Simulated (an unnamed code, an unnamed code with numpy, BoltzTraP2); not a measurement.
# Carriers in Cu2O (Cuprite), part 2 of 3

Wanted: the gap, valleys, effective masses and constant-relaxation-time transport of Cu2O (Cuprite).

unnamed code; DFT PBEsol, scalar-relativistic, plane waves, PAW.

So far, gap on the ground-state mesh (eV): step 2 (a first look on a coarse mesh) 0.498; step 5 (k-mesh 8×8×8, smearing width 0.01 eV, other band count) 0.498.

The database entry behind the starting cell differs from later determinations by our own check (0.1 to 0.3 % short, probably kX units), so it need not match the best structure at ambient conditions.

### 6. Boltzmann transport at constant relaxation time

The bands are interpolated by star functions and summed on a fine mesh. With rigid bands and one relaxation time τ, the Seebeck coefficient is free of τ and the conductivities scale with it.

This step: DFT PBEsol, scalar-relativistic, plane waves, PAW (unnamed code with numpy post-processing).

This step gave:

| Item | Value |
| --- | --- |
| hole density-of-states mass at 300 K | 3.73 m_e, all valleys |
| electron density-of-states mass at 300 K | 0.951 m_e, all valleys; rough where light |
| gap used | 0.4982 eV |

Rigid bands, constant relaxation time; rows that the mesh does not resolve are left out; x, y and z agree. Transport, by row, the first 40 of 48 rows:

```
T (K)  doping (cm^-3, + holes)  mu - E_VBM (eV)  S x (uV/K)  sigma/tau x (1/(Ω m s))  kappa_e/tau x (W/(m K s))  S² sigma/tau x (W/(m K² s))  R_H, B along z (cm³/C)  Lorenz number (1e-8 V²/K²)  conductivity mass (m_e)  minority/majority carriers  mean S with tau ~ 1/DOS (uV/K)
  300                 -1.00e21           0.8697       -29.2                  2.72e19                    1.96e14                      2.32e10                -0.00624                        2.41                     1.04                    4.40e-16                           -16.8
  300                 -3.00e20           0.6668       -60.6                  8.75e18                    5.99e13                      3.21e10                 -0.0208                        2.28                    0.966                    3.80e-12                           -38.3
  300                 -1.00e20           0.5732      -116.4                  2.98e18                    1.86e13                      4.04e10                 -0.0624                        2.08                    0.946                    4.20e-10                           -86.1
  300                 -3.00e19           0.5163      -202.6                  8.93e17                    5.14e12                      3.67e10                  -0.208                        1.92                    0.947                     1.30e-8                          -165.3
  300                 -1.00e19           0.4802      -291.7                  2.97e17                    1.66e12                      2.53e10                  -0.624                        1.86                    0.949                     1.50e-7                          -250.7
  300                 -3.00e18           0.4464      -393.3                  8.90e16                    4.92e11                      1.38e10                   -2.08                        1.84                     0.95                     1.90e-6                          -350.8
  300                 -1.00e18           0.4172      -487.4                  2.97e16                    1.64e11                       7.04e9                   -6.25                        1.84                     0.95                     1.80e-5                          -444.3
  300                 -1.00e17           0.3574      -683.1                  2.97e15                    2.06e10                       1.39e9                   -62.1                         2.3                    0.949                      0.0018                          -641.8
  300                  1.00e17           0.1939       844.8                  1.81e15                    1.70e10                       1.29e9                     128                        3.13                     1.56                      0.0018                           759.4
  300                  1.00e18           0.1343       652.7                  1.80e16                    1.01e11                       7.67e9                    12.9                        1.87                     1.56                     1.80e-5                           602.1
  300                  3.00e18           0.1058       558.2                  5.40e16                    3.02e11                      1.68e10                    4.31                        1.86                     1.56                     2.00e-6                             508
  300                  1.00e19           0.0743       454.8                  1.80e17                    1.01e12                      3.72e10                    1.29                        1.87                     1.57                     1.80e-7                           404.8
  300                  3.00e19           0.0448       361.2                  5.39e17                    3.03e12                      7.03e10                   0.431                        1.88                     1.57                     1.90e-8                           311.6
  300                  1.00e20             0.01       261.2                  1.78e18                    1.02e13                      1.22e11                   0.129                        1.91                     1.58                     1.50e-9                           212.9
  300                  3.00e20          -0.0288       176.6                  5.28e18                    3.15e13                      1.64e11                   0.042                        1.99                      1.6                    1.10e-10                           131.6
  300                  1.00e21          -0.0923       100.1                  1.69e19                    1.08e14                      1.70e11                  0.0112                        2.13                     1.66                    2.80e-12                            63.3
  600                 -1.00e21           0.8639       -57.7                  2.71e19                    3.78e14                      9.02e10                -0.00625                        2.32                     1.04                     2.90e-8                           -34.3
  600                 -3.00e20           0.6543      -112.7                  8.61e18                    1.09e14                      1.09e11                 -0.0208                        2.11                    0.982                     5.50e-6                           -78.4
  600                 -1.00e20           0.5469        -188                  2.93e18                    3.43e13                      1.04e11                 -0.0624                        1.95                    0.962                     1.30e-4                          -148.1
  600                 -3.00e19           0.4659      -282.9                  8.86e17                    1.09e13                      7.09e10                  -0.207                        2.05                    0.956                      0.0021                          -241.2
  600                 -1.00e19           0.4046      -361.1                  3.04e17                    6.58e12                      3.96e10                  -0.591                         3.6                    0.946                        0.02                          -329.5
  600                 -3.00e18            0.349      -355.4                  1.16e17                    9.97e12                      1.47e10                    -1.3                        14.3                        -                        0.17                          -405.8
  600                 -1.00e18           0.3198      -229.2                  7.87e16                    1.38e13                       4.13e9                   -1.26                        29.3                        -                        0.52                          -425.6
  600                 -1.00e17           0.3044      -104.6                  6.93e16                    1.55e13                       7.58e8                  -0.789                        37.3                        -                        0.94                          -419.3
  600                  1.00e17           0.3009       -71.5                  6.80e16                    1.58e13                       3.48e8                  -0.633                        38.6                        -                        0.94                          -415.3
  600                  1.00e18           0.2855        85.1                  6.60e16                    1.62e13                       4.78e8                   0.173                        40.9                        -                        0.52                          -381.8
  600                  3.00e18           0.2567       346.1                  7.82e16                    1.39e13                       9.37e9                    1.33                        29.7                        -                        0.17                          -226.8
  600                  1.00e19           0.2027       501.1                  1.76e17                    7.66e12                      4.43e10                       1                        7.24                     1.63                       0.021                           229.2
  600                  3.00e19           0.1462       448.5                  5.02e17                    7.32e12                      1.01e11                   0.375                        2.43                     1.69                      0.0024                           360.1
  600                  1.00e20           0.0817       351.1                  1.66e18                    1.82e13                      2.04e11                   0.113                        1.83                      1.7                     2.10e-4                           292.4
  600                  3.00e20           0.0181       260.5                  4.91e18                    5.30e13                      3.33e11                  0.0369                         1.8                     1.72                     2.00e-5                           205.4
  600                  1.00e21          -0.0663       167.8                  1.58e19                    1.76e14                      4.44e11                  0.0102                        1.86                     1.79                     1.20e-6                           115.8
  900                 -1.00e21           0.8535       -84.7                  2.69e19                    5.46e14                      1.93e11                -0.00629                        2.25                     1.05                     1.70e-5                           -51.7
  900                 -3.00e20           0.6319      -153.3                  8.48e18                    1.59e14                      1.99e11                 -0.0208                        2.09                    0.997                     9.80e-4                          -112.6
  900                 -1.00e20           0.5062      -227.8                  2.94e18                    7.04e13                      1.52e11                 -0.0603                        2.66                    0.974                       0.015                          -189.5
  900                 -3.00e19           0.4096      -253.3                  1.09e18                    8.01e13                      7.01e10                  -0.143                        8.14                        -                        0.15                          -267.7
  900                 -1.00e19           0.3611      -174.7                  7.12e17                    1.10e14                      2.18e10                  -0.158                        17.1                        -                        0.49                          -298.2
  900                 -3.00e18           0.3415      -106.8                  6.32e17                    1.22e14                       7.21e9                   -0.13                        21.4                        -                        0.81                          -302.9
  900                 -1.00e18           0.3358       -83.1                  6.16e17                    1.25e14                       4.25e9                  -0.116                        22.5                        -                        0.93                          -302.8
  900                 -1.00e17           0.3332       -71.9                  6.09e17                    1.26e14                       3.15e9                   -0.11                          23                        -                        0.99                          -302.5
```

Mean of the diagonal. Table of Seebeck coefficient by p-type doping:

| p-type doping (cm^-3) | 300 K (μV/K) | 600 K (μV/K) | 900 K (μV/K) |
| --- | --- | --- | --- |
| 1.0e17 | 845 | -71.5 | -69.4 |
| 1.0e18 | 653 | 85.1 | -57.9 |
| 3.0e18 | 558 | 346 | -31.5 |
| 1.0e19 | 455 | 501 | 64.1 |
| 3.0e19 | 361 | 448 | 266 |
| 1.0e20 | 261 | 351 | 368 |
| 3.0e20 | 177 | 260 | 307 |
| 1.0e21 | 100 | 168 | 213 |

The density of states has structure finer than the step of the table below, so its rows give means over 0.1 eV, whole bins alone (the curve runs from -1.5 to 1.98 eV). Peaks (eV: height): -1.48: 16.5, -1.22: 12.6, -0.60: 18.4, 1.90: 3.6.

Table of density of states by energy, zero at the valence-band maximum; means over each step:

energy (eV), density of states (states/eV/cell) and a bar:
```
     -1.4        6.1 ##############
     -1.3        9.1 #####################
     -1.2       10.1 ########################
     -1.1        4.4 ##########
     -1.0        3.2 ########
     -0.9        2.4 ######
     -0.8        3.4 ########
     -0.7        6.1 ##############
     -0.6       12.8 ##############################
     -0.5        7.1 #################
     -0.4        5.2 ############
     -0.3        3.1 #######
     -0.2        2.0 #####
     -0.1        1.2 ###
      0.0        0.3 #
      0.1        0.0 
      0.2        0.0 
      0.3        0.0 
      0.4        0.0 
      0.5        0.0 
      0.6        0.2 
      0.7        0.2 #
      0.8        0.3 #
      0.9        0.3 #
      1.0        0.4 #
      1.1        0.5 #
      1.2        0.5 #
      1.3        0.6 #
      1.4        0.7 ##
      1.5        0.9 ##
      1.6        1.4 ###
      1.7        1.8 ####
      1.8        2.5 ######
      1.9        3.3 ########
```

The hot, lightly doped rows show conduction by both carriers. Its onset is set by the gap, which a semilocal level does not get right.

Settings: bands on 12×12×12 points, 599 star functions (5 a point), sums on 77×77×77; no shift of the gap.

The thermal density-of-states mass of electrons, 0.95 mₑ, agrees with 0.94 mₑ from the curvature and the valley count.

Measured cost of this study's runs, whether or not they are used above (unnamed code, PBEsol, Cu2O, 6 atoms, cutoff 420 eV), all on 4 threads of Arm Neoverse V2, shared host:

| run | k-mesh | dense mesh | wall time |
| --- | --- | --- | --- |
| SCF | 4×4×4 | – | 1.2 s |
| SCF | 8×8×8 | – | 2.3 s |
| SCF, dense-mesh levels and bands, from a saved state | 8×8×8 | 12×12×12 | 5.5 s |
| SCF and states at listed k-points, from a saved state | 8×8×8 | – | 7.3 s |

(Continued in part 3 of 3.)

[Launcher and loader lines and one remark on files are left out of these logs.]

[Logs are printed without paths, hosts, clocks, repeated set-up lines and the standing remarks that a program may print on its own settings, such as how far it seeks lower states.]

[Hosts, paths, dates, database ids (printed as entryN), source tags and the programs' standing remarks are cut or masked in the printed files.]
